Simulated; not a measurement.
# H_i (bond centre, by O) (+1) in a 56-atom cell of NbPO5 (P4/nmm), part 2 of 2

How does the lattice of NbPO5 (P4/nmm) respond to H_i (bond centre, by O) at charge +1, and which states lie at the filling edge? The model is a cell of 56 host atoms with 1 H put in.

Plane-wave PAW DFT, PBEsol; relaxation and single points of a defect supercell at fixed charge in a uniform background.

So far: The starting structure; Geometry, PBEsol.

**2. Geometry, PBEsol (continued)**

Level of this step: plane-wave PAW DFT, PBEsol; relaxation of all atoms of a defect supercell at fixed charge in a uniform background.

Step by step (22 of 40):

```
step  energy less that of the first step (eV)  largest force component (eV/Å)
   1                                   0.0000                         83.3630
   3                                 -18.6512                          7.8917
   5                                 -21.8292                          3.5174
   7                                 -23.0111                          2.1886
   8                                 -23.4126                          1.3595
  10                                 -23.7593                          0.4504
  12                                 -23.9035                          0.6438
  14                                 -24.0500                          0.4366
  16                                 -24.0894                          0.0996
  18                                 -24.0935                          0.0451
  20                                 -24.0979                          0.0516
  21                                 -24.0999                          0.0508
  23                                 -24.0622                          0.3240
  25                                 -24.1152                          0.1461
  27                                 -24.1227                          0.0445
  29                                 -24.1298                          0.0659
  31                                 -24.1384                          0.1018
  33                                 -24.1415                          0.1201
  34                                 -24.1428                          0.0664
  36                                 -24.1439                          0.0224
  38                                 -24.1441                          0.0136
  40                                 -24.1442                          0.0078
```

Relaxation steps 17, 23, 32 were tried and not accepted.

The atoms that moved most (Å, from the sites as typed, ahead of the random displacement, the mean shift of all atoms taken out):

```
atom      dx      dy      dz  length
 H57  -0.734  -1.217   0.900   1.682
 O41  -0.240  -0.347  -0.079   0.429
 O56   0.065   0.315   0.003   0.321
 Nb3   0.025   0.062  -0.194   0.205
 O11   0.156   0.045  -0.095   0.188
 O39   0.175   0.023   0.066   0.188
 O54   0.173   0.051   0.017   0.181
 O47  -0.034   0.156  -0.079   0.178
```

The largest force component ends at 0.0078 eV/Å, within the tolerance of 0.01 eV/Å. The energy fell by 24.14 eV, counted from the randomly displaced start.

Neighbours of H57 at the end:

```
atom  distance (Å)
 O41         1.003
 O56         1.780
 O11         2.389
 O39         2.429
 P33         2.431
 Nb3         2.450
 O52         2.609
 O45         2.645
 O17         2.683
```

**3. Single point on the relaxed structure**

The relaxed structure is kept and the sampling changed to a 2×2×2 shifted mesh. This run also reports how far each state near the gap is spread.

The sampling is now a 2×2×2 shifted mesh.

The input, qp1.point/input.yaml:

```yaml
crystal:
  checkpoint: "../qp1.relax_smeared.run"
  host: checkpoint
total_charge: 1
basis:
  ecutwfc: 420
  xc_grid: 2
hamiltonian:
  xc: pbesol
kpoints:
  mp_grid: { grid: [2, 2, 2], shift: [0.5, 0.5, 0.5] }
scf:
  occupations: { method: fermi_dirac, width: 0.01 }
  max_iter: 60
output:
  forces: true
  eigenvalues: true
  charged_corrections:
    epsilon: [4.22, 4.22, 4.06]
    static_epsilon: [14.19, 14.19, 7.81]
    defect_position: [0.25, 0.25, 0.494039]
  eigenstates: { localisation: true }
  populations: true
  band_densities: [{ bands: [v1, v1] }, { bands: [c1, c1] }]
  write_density: true
  write_potential: true
  volumetric_format: npy
checkpoint:
  read: "../qp1.relax_smeared.run"
  write: "../qp1.point.run"
  compress: false
  write_wavefunctions: false
  write_every: 100000
```

Started as:

```bash
dft run input.yaml --threads 4 --pin off --max-ram 7536MiB --backend cpu --events-out ev --progress --plain --runs-dir out
```

Numbers of over 12 decimals in the logs are rounded to 6 here.

The log of the run:

```text
[...]
crystal.checkpoint: the structure is that of <dir>, a `relax` run, at its step 40: its result, under pbesol at a charge of 1 e; 57 atoms read, 0 with a starting moment; crystal.structure_sha256 for this input is
[...]
Crystal: 57 atoms, lattice volume = 677.447 Å³
Basis set: ecut = 420 eV, 13311 PW (Γ), exchange–correlation on 128×128×120 points (8 copies of the dense FFT grid, shifted against one another)
Bands: 249, of which v1, the nominal top of the filled ones, is band 192 counted from 1 (191 counted from 0)
Symmetry: 1 space group operations
[...]
k-points: 4 of 8 (time reversal used)
[...]
SCF iter   9: F=-64380.548059 eV  HF=-64380.548059 eV  |F-HF|=9.44e-9  |Δ(HF+E_count)|=   1.48e-7  Δρ=3.50e-6  dr2=9.11e-8  ethr=2.60e-11  ⟨swp⟩=15.0  Hψ=7320  notcnv=0
SCF 1 converged in 9 iterations: F = -64380.548059 eV  dr2 = 9.11e-8
[...]
SCF converged after 9 iterations
Free energy (F): -64380.548059 eV
[...]
Internal energy: -64380.548059 eV  (E = F + TS)
E sigma→0 (E₀):  -64380.548059 eV
Fermi energy:    7.076249 eV
[...]
--- Forces (eV/Å), atoms counted from 1 ---
  atom   1  Nb     0.35464515     0.31620585     0.47056382
  atom   2  Nb     0.56948542    -0.04886407     0.40857630
  atom   3  Nb    -0.32699311    -0.51134716    -0.18335730
  [... 5 atoms left out ...]
  atom   9  O      0.00237534    -0.01690331     0.03081129
  [... 1 atom left out ...]
  atom  11  O     -0.03039435     0.12242585     0.03697830
  [... 1 atom left out ...]
  atom  13  O      0.29662618     0.42973158     0.03257985
  [... 3 atoms left out ...]
  atom  17  O      0.07463766    -0.00966115     0.02188952
  [... 1 atom left out ...]
  atom  19  O     -0.02016569    -0.01760889     0.01788881
  [... 11 atoms left out ...]
  atom  31  Nb    -0.25392369    -0.40203584    -0.08818414
  [... 9 atoms left out ...]
  atom  41  O      0.29867487     0.43271442     0.27070372
  [... 14 atoms left out ...]
  atom  56  O     -0.08982338    -0.06285311    -0.00702492
  atom  57  H     -0.03525368    -0.05158470    -0.05528857
  max |Σ_I F_I| component: 1.80e-4 eV/Å
[...]
F Makov-Payne    = n/a  (the rows are of the electrons' constant alone; dft place-levels tells what screens the charge)
[...]
--- Band table (eV) ---
[...]
[... further k-points left out ...]
--- Löwdin populations: 57 sites ---
  site symbol       q [e]
     0     Nb     11.4270
     1     Nb     11.4250
     2     Nb     11.3637
  [... 5 atoms left out ...]
     8      O      6.6327
  [... 1 atom left out ...]
    10      O      6.6777
  [... 1 atom left out ...]
    12      O      6.4783
  [... 3 atoms left out ...]
    16      O      6.6685
  [... 1 atom left out ...]
    18      O      6.6442
  [... 11 atoms left out ...]
    30     Nb     11.4004
  [... 9 atoms left out ...]
    40      O      6.6048
  [... 14 atoms left out ...]
    55      O      6.7117
    56      H      0.6172
  spilling = 0.010754 (of n_electrons = 384.000000)
--- Band densities, each state counted as filled ---
  window                                       electrons  max residual (eV)  cut levels
  bands: [v1, v1]                               2.000000             3.1e-9           0
  bands: [c1, c1]                               2.000000             2.6e-4           0
```

Elapsed: 42 s, on 4 threads of Intel Xeon Platinum 8375C at 2.90GHz (Ice Lake), shared host; peak memory 3.2 GiB; 2.6 min of CPU time.

In the SCF lines HF is the Harris–Foulkes energy and dr2 the Hartree energy of the density residual, in eV; the loop may stop once dr2 is under the threshold and the program's other checks hold. Hψ counts applications of the Hamiltonian.

Under PBEsol at a 2×2×2 shifted mesh the largest force component on this structure is 0.63 eV/Å, so it isn't at rest in these settings.

States next to the filling edge at the first k-point, on the run's own zero (eigenstates.tsv). The participation number counts the atoms that a state is spread over, of 57; bands count from 0.

```
spin  band  energy (eV)  occupation  participation  largest share on  share
both   186        5.284        2.00           27.0               O52   0.07
both   187        5.321        2.00           33.0               O42   0.06
both   188        5.382        2.00           26.3               O48   0.07
both   189        5.406        2.00           28.8               O26   0.06
both   190        5.452        2.00           30.6               O28   0.05
both   191        5.503        2.00           25.5               O28   0.07
both   192        8.638        0.00            4.1               Nb3   0.47
both   193        8.755        0.00            4.4               Nb3   0.44
both   194        8.971        0.00            7.8              Nb31   0.25
both   195        9.048        0.00            6.7               Nb3   0.28
both   196        9.140        0.00            6.7              Nb30   0.28
```

Under PBEsol at the first k-point of a 2×2×2 shifted mesh, the highest filled state is spread over 25 of 57 atoms, and the lowest empty one, 3.13 eV above it, is spread over 4 of 57 atoms.

Löwdin populations of the atoms near the centre, and their excess over far atoms of the same element, which can also hold differences between inequivalent host sites (the log counts sites from 0):

```
atom  distance from the centre (Å)  electrons  excess
 O41                          0.94      6.605  -0.020
 Nb3                          1.05     11.364  -0.062
 H57                          1.68      0.617       -
 O19                          2.27      6.644   0.020
  O9                          2.28      6.633   0.008
 O11                          2.28      6.678   0.053
 O17                          2.28      6.669   0.044
 O13                          3.12      6.478  -0.146
```

Smooth density of the highest filled band in the ac plane at fractional y = 0.250, through the centre, with atoms of Nb and O and H within 0.45 Å of it.

Ten steps, logarithmic in the rise over the least value, from '_' (0.00 Å⁻³) to '@' (0.11 Å⁻³), each cell a mean:
```
________________________________..--++====++==::____
________________________________::++%%%%@@%%++--..__
________________________________::++%%@@@@@@++--..__
________________________________..==********==::____
__________________________________..::::..::..______
____________________________________________________
________________________________________________..__
____________________________________......__________
________..::..____________________..::::....________
________::::..______________________....____________
____________________________________....__....______
__________________________________::----::==--..____
________________________________..==**##**##==::____
________________________________::==%%@@@@@@++--..__
________________________________..--**######==::____
__________________________________::------==::..____
____________________________________________________
____________________________________________________
____________________________________________________
________..----::..__________________::......________
________..------..________________..::......________
__________......____________________..______________
__________________________________..::....::..______
```
Columns run along a (9.1 Å), rows up along c (8.1 Å). Atoms in or near the plane, at fractional coordinates: Nb at (0.75, 0.11), Nb at (0.26, 0.37), O at (0.24, 0.11), O at (0.76, 0.40), Nb at (0.75, 0.61), Nb at (0.25, 0.89), O at (0.20, 0.60), O at (0.76, 0.89), H at (0.10, 0.60).

Smooth density of the lowest empty band in the ac plane at fractional y = 0.250, through the centre, with atoms of Nb and O and H within 0.45 Å of it.

Ten steps, logarithmic in the rise over the least value, from '_' (0.00 Å⁻³) to '@' (0.78 Å⁻³), each cell a mean:
```
______::======****==..______________________________
______..--++==++==::..______________________________
________::========..________________________________
______..==**++==++--________________________________
______..==++==::--::________________________________
______..::----....__________________________________
________..::--::____________________________________
________..====::__________________....____..________
__..::::..++++..__________________........::..______
__..::::----....::::..____________....__..::..______
________..::::--====::..____________________________
______..--==::**##**==::____________________________
______::**##**%%@@##++::____________________________
______::++%%%%%%@@**==..____________________________
______..++######**::________________________________
____..==##@@%%##%%++::______________________________
____..==##%%##++##++--..____________________________
____..--==++--::====::______________________________
______........----::..____________________....______
__________..----::________________........::..______
____________::::..______________..::::....::..______
________..__::--::..______________..::..__....______
______..::....====--..______________________________
```
Columns run along a (9.1 Å), rows up along c (8.1 Å). Atoms in or near the plane, at fractional coordinates: Nb at (0.75, 0.11), Nb at (0.26, 0.37), O at (0.24, 0.11), O at (0.76, 0.40), Nb at (0.75, 0.61), Nb at (0.25, 0.89), O at (0.20, 0.60), O at (0.76, 0.89), H at (0.10, 0.60).

Electrostatic potential energy in the ac plane at fractional y = 0.250, through the centre, with atoms of Nb and O and H within 0.45 Å of it. With pseudopotentials it is smooth inside the atoms' cores, unlike the true potential.

Values in eV, 12 rows by 16 columns, each cell a mean:
```
 13   9  -6 -46 -56 -22   6  12  13  12  10  -9 -27  -1  12  13
 12   9 -10 -57 -66 -30   5  12  13  13  12 -13 -34  -4  12  13
 12  10   4 -12 -17  -2   9  12  12  12  10   5   2   8  11  12
 11   9   6  -1   6  10  11  12  12  10   0 -26 -34 -10   8  11
  9  -4 -20 -39  -9  11  12  12  12   9 -12 -60 -69 -33   4  11
 11   7  -3 -19  -4   7  10  12  12  10  -1 -29 -39 -11   7  11
 12  10   0 -28 -40 -14   6  12  13  12  10  -9 -28  -2  12  13
 12   9  -9 -59 -70 -37   3  11  13  13  12 -11 -32  -3  12  13
 12  10   1 -25 -36 -12   7  12  12  12  10   6   3   8  12  13
 13  12   9  -5  -8   7  11  12  12  10   1 -24 -32  -8   8  12
 13  13   7 -32 -36   3  12  13  12   9 -12 -61 -69 -33   4  12
 13  12   7 -11 -15   4  10  12  12  10  -1 -32 -41 -12   7  12
```
Columns run along a (9.1 Å; values clipped at the 3rd and 97th percentile), rows up along c (8.1 Å). Atoms in or near the plane, at fractional coordinates: Nb at (0.75, 0.11), Nb at (0.26, 0.37), O at (0.24, 0.11), O at (0.76, 0.40), Nb at (0.75, 0.61), Nb at (0.25, 0.89), O at (0.20, 0.60), O at (0.76, 0.89), H at (0.10, 0.60).

**4. Results**

| Property | Result |
| --- | --- |
| charge | +1 |
| total moment | none, the run has no spin polarisation |
| energy gained in the first finished relaxation of this state as set up | 24.14 eV, from the start as set up |
| largest displacement from the places given at the start | 1.68 Å |
| neighbours of H57 | O 1.00, O 1.78, O 2.39, O 2.43, P 2.43, Nb 2.45 Å |
| highest filled state at the first k-point | spread over 25 of 57 atoms |
| lowest empty state at the first k-point | 3.13 eV above it, spread over 4 of 57 atoms |

In words: At charge +1 the cell relaxes by 24.14 eV from its start (a figure that depends in part on that start) in its first finished relaxation; after the last one (PBEsol) atoms stand up to 1.68 Å from the places given at the start; at the first k-point the highest filled state is spread over 25 of 57 atoms and the lowest empty one lies 3.13 eV above it. The energy fell by 24.144 eV from the randomly displaced start; against the sites as typed, H57 ends farthest off, by 1.68 Å, once the mean shift is taken out. H57 ends 1.68 Å from where it was put, so the defect's name tells the start alone. Atoms in the farther half of the cell moved by 0.11 Å (median): the host may distort by itself, the coarse k-points may move its atoms, or the cell is too small for the defect's strain, so these moves and energies may not be those of an isolated defect. Keep in mind: the images are only 8.1 Å apart; PBEsol makes the gap too small and tends to spread out bound carriers; force components of up to 0.63 eV/Å remain in a run at the final settings.

[Logs are printed without paths, hosts, clocks, repeated set-up lines and the standing remarks that a program may print on its own settings, such as how far it seeks lower states.]

[Hosts, paths, dates, database ids (printed as entryN), source tags and the programs' standing remarks are cut or masked in the printed files.]

[A defect's name tells the site on which it was built; relaxed atoms can leave that site.]

[For some hosts the program warned that the k-mesh of the response run may be too coarse for force constants and the static dielectric constant; such warnings are not shown here.]
